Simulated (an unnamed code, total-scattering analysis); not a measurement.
# CaAl2O4: run and scatter

Aim: the structure of CaAl2O4 at 2200 K, and the X-ray and neutron patterns it would give.

Method: ab initio molecular dynamics with the unnamed code (PBE, plane waves, PAW set soft_1, Langevin thermostat, no spin, fixed volume). Composition: Ca 14.3, Al 28.6, O 57.1 atom %; 119 atoms. The average runs over 3.3 ps of 119 atoms, so shells between rare elements are rough. Mean temperature 2154 K, largest m.s.d. 2.45 Å², energy drift -21 meV an atom (last third less first, no steady trend), Langevin friction 2 ps⁻¹; the first quarter of the run is discarded. Start: last frame of a classical run of this cell at the same density and temperature. So short a stretch relaxes bonds and nearest shells but still remembers its start.

**What is measured.** Ca–O distance: 2.3 Å at 2193 K. Ca-O peak, x-ray, 50CaO-50Al2O3 (mol %) (synchrotron x-ray diffraction; “Configurational constraints on glass formation in the liquid calcium aluminate system”, 2019, arxiv:1909.07645). Al–O distance: 1.78 Å at 2193 K. Al-O first peak, x-ray, 50CaO-50Al2O3 (mol %) (synchrotron x-ray diffraction; “Configurational constraints on glass formation in the liquid calcium aluminate system”, 2019, arxiv:1909.07645). O around Al: 4.24 at 2193 K. O around Al, 50CaO-50Al2O3 (mol %) (synchrotron x-ray diffraction; “Configurational constraints on glass formation in the liquid calcium aluminate system”, 2019, arxiv:1909.07645). O around Ca: 5.5 at 2193 K. O around Ca, 50CaO-50Al2O3 (mol %) (synchrotron x-ray diffraction; “Configurational constraints on glass formation in the liquid calcium aluminate system”, 2019, arxiv:1909.07645).

## The run

The step of 1.5 fs has to resolve the fastest vibration, that of the lightest atoms and stiffest bonds. The volume is fixed, since the run is too short for a cell to find its own; the mean pressure then hints how far the functional is from its own density, with errors up to a few GPa from cell size, k-points and loose SCF steps (the program warns of the last). One k-point, Γ, is the usual economy for a cell of this size. Smeared occupations keep the forces smooth should levels come near the Fermi energy. A Langevin thermostat samples the right structure once equilibrated, but its friction lowers diffusion.

input.yaml:

```yaml
crystal:
  lattice:
    - [11.8222, 0.0, 0.0]
    - [0.0, 11.8222, 0.0]
    - [0.0, 0.0, 11.8222]
  atoms:
    - { symbol: Ca, position: [0.1891, 0.0046, 0.9022] }
    - { symbol: Ca, position: [0.3203, 0.4452, 0.4364] }
    - { symbol: Ca, position: [0.0514, 0.8371, 0.1986] }
    - { symbol: Ca, position: [0.3962, 0.9773, 0.6326] }
[... 113 atom lines left out ...]
    - { symbol: O, position: [0.3247, 0.0855, 0.4077] }
    - { symbol: O, position: [0.0106, 0.0465, 0.8572] }
kpoints:
  mp_grid: { grid: [1, 1, 1] }
scf:
  occupations: { method: fermi_dirac, width: 0.1896 }
hamiltonian:
  xc: pbe
  pseudopotentials: { kind: paw, paw: { folder: soft_1 } }
output:
  forces: true
  stress: true
md:
  timestep: 1.5
  n_steps: 2917
  ensemble: nvt_langevin
  temperature: 2200.0
  initial_velocities: maxwell_boltzmann
  seed: 7
  friction: 0.002
```

```console
$ dft run input.yaml --threads 16 --pin off --max-ram 32768MiB --backend cuda --events-out ev --progress --plain --runs-dir out --max-vram 52GiB
```

```text
Warning: md: disabling space-group detection — thermal motion breaks the input geometry's symmetry, so no spatial operation reduces the k-mesh or symmetrises the density; time reversal is kept, so that k and −k are [...]
Warning: output.stress: scf.convergence.dr2_threshold = 1e-7 eV (the SCF's general default) is looser than the 1.08e-8 eV advised for a printed stress (1e-10 eV for each atom of the cell: 119, of which 108 are counted). [...]
band count auto-derived: 476 (N_el = 680.0; filled up to band 340; 459 by the electrons, moments and atoms)
Engine: dft, aarch64-unknown-linux-gnu
Pseudopotential: Ca, paw, valence charge 10, recommended cutoff 420 eV (normal), soft_1/Ca.paw
Pseudopotential: Al, paw, valence charge 3, recommended cutoff 420 eV (normal), soft_1/Al.paw
Pseudopotential: O, paw, valence charge 6, recommended cutoff 420 eV (normal), soft_1/O.paw
Functional definition: PBE
Crystal: 119 atoms, lattice volume = 1652.323 Å³
Basis set: ecut = 420 eV, 32423 PW (Γ), exchange–correlation on 160×160×160 points (8 copies of the dense FFT grid, shifted against one another)
Bands: 476, of which v1, the nominal top of the filled ones, is band 340 counted from 1 (339 counted from 0)
k-points: 1
[... other set-up lines, SCF lines and steps between those shown are left out ...]
md step     0: t =     0.00 fs  T =  2181.5 K  F+E_penalty+E_count = -87871.01161839 eV  E_kin = 33.555896 eV  P_inst = 3.5188 GPa  (13 SCF iters)
md step     1: t =     1.50 fs  T =  2193.6 K  F+E_penalty+E_count = -87871.45701096 eV  E_kin = 33.742305 eV  P_inst = 3.4398 GPa  (11 SCF iters)
md step   116: t =   174.00 fs  T =  2155.3 K  F+E_penalty+E_count = -87873.15384563 eV  E_kin = 33.153168 eV  P_inst = 1.6987 GPa  (7 SCF iters)
md step   232: t =   348.00 fs  T =  2796.3 K  F+E_penalty+E_count = -87877.58200839 eV  E_kin = 43.012611 eV  P_inst = 1.6840 GPa  (7 SCF iters)
md step   348: t =   522.00 fs  T =  2427.0 K  F+E_penalty+E_count = -87878.34042738 eV  E_kin = 37.332086 eV  P_inst = 4.2203 GPa  (8 SCF iters)
md step   464: t =   696.00 fs  T =  2312.6 K  F+E_penalty+E_count = -87882.45055691 eV  E_kin = 35.572869 eV  P_inst = 1.3458 GPa  (7 SCF iters)
md step   696: t =  1044.00 fs  T =  2223.3 K  F+E_penalty+E_count = -87884.36575506 eV  E_kin = 34.197905 eV  P_inst = 3.0108 GPa  (7 SCF iters)
md step   928: t =  1392.00 fs  T =  2230.5 K  F+E_penalty+E_count = -87889.22080273 eV  E_kin = 34.310168 eV  P_inst = 1.0603 GPa  (7 SCF iters)
md step  1160: t =  1740.00 fs  T =  2168.3 K  F+E_penalty+E_count = -87880.85454461 eV  E_kin = 33.352911 eV  P_inst = 3.7872 GPa  (10 SCF iters)
md step  1392: t =  2088.00 fs  T =  1959.0 K  F+E_penalty+E_count = -87885.37252304 eV  E_kin = 30.133209 eV  P_inst = 1.8413 GPa  (8 SCF iters)
md step  1624: t =  2436.00 fs  T =  2068.4 K  F+E_penalty+E_count = -87883.86871138 eV  E_kin = 31.816611 eV  P_inst = 5.6114 GPa  (7 SCF iters)
md step  1856: t =  2784.00 fs  T =  2229.8 K  F+E_penalty+E_count = -87887.88588122 eV  E_kin = 34.298463 eV  P_inst = 2.5615 GPa  (7 SCF iters)
md step  2088: t =  3132.00 fs  T =  2295.5 K  F+E_penalty+E_count = -87888.70025518 eV  E_kin = 35.309847 eV  P_inst = 2.2057 GPa  (7 SCF iters)
md step  2320: t =  3480.00 fs  T =  1940.9 K  F+E_penalty+E_count = -87889.71153288 eV  E_kin = 29.855424 eV  P_inst = 3.1289 GPa  (10 SCF iters)
md step  2552: t =  3828.00 fs  T =  2263.9 K  F+E_penalty+E_count = -87887.02465529 eV  E_kin = 34.822568 eV  P_inst = 0.6235 GPa  (7 SCF iters)
md step  2784: t =  4176.00 fs  T =  2190.4 K  F+E_penalty+E_count = -87888.02117793 eV  E_kin = 33.692625 eV  P_inst = 2.9586 GPa  (7 SCF iters)
[... last step's energies and forces left out ...]
--- MD trajectory: 2917 steps, t = 0.0 → 4375.5 fs ---
  final state: T = 2148.7 K   F+E_penalty+E_count = -87886.99542960 eV   E_kin = 33.051490 eV
```

It took 24 min on 1 × NVIDIA GB200 with 16 threads of Arm Neoverse V2, on a shared host, peak memory 1.3 GiB.

## Analysis

The totals are in Faber–Ziman form. Below 4 Å⁻¹ the partials are summed on the cell's own reciprocal vectors (from 0.53 Å⁻¹) and folded with a Gaussian of σ = 0.12 Å⁻¹; above it they are transforms of g(r) out to 8.0 Å, tapered over the last 40 %. The fold lowers sharp peaks, and with so few vectors their positions are good to about 0.1 Å⁻¹. X-rays take neutral-atom form factors, neutrons coherent lengths (Ca 4.7, Al 3.449, O 5.8037 fm). G(r) = 4πrρ₀[g(r) − 1] carries the resolution of a Lorch-windowed transform up to 20 Å⁻¹. The patterns are simulated, not measured. The cell is small: beyond half the box only the part of each shell inside it is counted, and low-Q values rest on few vectors. It is averaged over 122 frames.

| T (K) | state | density (g/cm³) | first clear X-ray maximum (Å⁻¹) | its height (X-ray) | first clear neutron maximum (Å⁻¹) | its height (neutron) | Al–O (Å) | O around Al | Ca–O (Å) | O on one former (%) | held | D over the elements, rough (10⁻⁹ m²/s) |
| --- | --- | --- | --- | --- | --- | --- | --- | --- | --- | --- | --- | --- |
| 2200 | viscous | 2.700 | 2.18 | 1.04 | 2.67 | 1.26 | 1.76 | 4.24 | 2.26 | 14.7 | volume, 2.5 GPa mean | 0.32 to 0.68 |

X-ray S(Q):

```csv
Q (Å⁻¹),2200 K
0.8,0.01
1.1,0.09
1.4,0.24
1.7,0.57
2.0,0.85
2.3,0.99
2.6,0.88
2.9,0.84
3.2,0.84
3.5,0.93
3.8,1.09
4.1,1.21
4.4,1.25
4.7,1.16
5.0,1.01
5.3,0.90
5.6,0.88
5.9,0.91
6.2,0.95
6.5,0.97
6.8,0.98
7.1,1.01
7.4,1.03
7.7,1.04
8.0,1.05
8.3,1.05
8.6,1.03
8.9,1.00
```

At 2200 K the maxima of S(Q), Q in Å⁻¹ (height), are X-ray: 2.18 (1.04), 4.34 (1.25), 8.08 (1.05); neutron: 2.67 (1.26), 4.67 (1.23), 7.46 (1.06). Its shells:

```csv
pair,first peak (Å),g there,first minimum (Å),g there,neighbours,X-ray weight (f = Z),neutron weight
Al–O,1.76,7.6,2.62,0.15,"4.2 O per Al, 2.1 Al per O",0.27,0.26
Ca–O,2.26,2.8,3.54,0.61,"7.2 O per Ca, 1.8 Ca per O",0.21,0.18
O–O,2.85,2.4,4.02,0.66,10.6,0.17,0.44
Al–Al,3.15,2.5,3.96,0.52,5.4,0.11,0.04
Ca–Al,3.23,2.3,4.64,0.63,"8.7 Al per Ca, 4.4 Ca per Al",0.17,0.05
Ca–Ca,3.67,1.8,4.84,0.79,4.2,0.07,0.02
```

Bonded neighbours (only these pairs count: cutoffs Ca–O 3.54 Å, Al–O 2.62 Å): Ca: 5 4.3 %, 6 22 %, 7 35 %, 8 27 %, 9 10 %, 10 1.6 %; Al: 3 0.6 %, 4 75 %, 5 23 %, 6 1.2 %; O: 2 0.9 %, 3 26 %, 4 55 %, 5 16 %, 6 2.2 %. For Ca–O g doesn't fall to zero at the cutoff, so those shares hang on where it is put. Oxygen by network formers bound (Si, B, P, Ge and Al count): one 15 %, two 59 %, three or more 26 %. O–Al–O peak at 106°, Al–O–Al peak at 116° and O–Ca–O peak at 64°. These counts come from 15 frames.

**Reading.** The first Al–O shell holds 4.2 O at 1.76 Å. The first Ca–O shell holds 7.2 O at 2.26 Å, with no empty gap behind it. Anions around each cation, with the position of the first peak: Ca 7.2 (Ca–O 2.26 Å, to 3.54 Å, a soft count) and Al 4.2 (Al–O 1.76 Å, to 2.62 Å). The weights that differ most between the probes (X-ray, neutron): O–O 0.17 and 0.44, Ca–Al 0.17 and 0.05 and Al–Al 0.11 and 0.04. At 2.67 Å⁻¹ neutrons show a peak (1.26) where X-rays give 0.86: term by term, w(S − 1) with f = Z as a rough X-ray weight: O–O +0.69 against +0.26, Al–Al +0.05 against +0.15 and Ca–Ca -0.01 against -0.05 (neutron against X-ray).

| quantity | measured | this run |
| --- | --- | --- |
| Ca–O distance (Å) | 2.30 | 2.26 |
| Al–O distance (Å) | 1.78 | 1.76 |
| O around Al | 4.2 | 4.2 |
| O around Ca | 5.5 | 7.2 |

Ca–O distance: the run agrees with the measurement (largest miss 0.04, allowed 0.04). Al–O distance: the run agrees with the measurement (largest miss 0.02, allowed 0.04). O around Al: the run agrees with the measurement (largest miss 0.00, allowed 0.4). O around Ca: the minimum is shallow (counted to 3.54 Å), so the count follows the cutoff and decides nothing. Measured coordination numbers hang on where the integral is cut, by half a neighbour or more in dense liquids.

[Logs are printed without paths, hosts, clocks, repeated set-up lines and the standing remarks that a program may print on its own settings, such as how far it seeks lower states.]
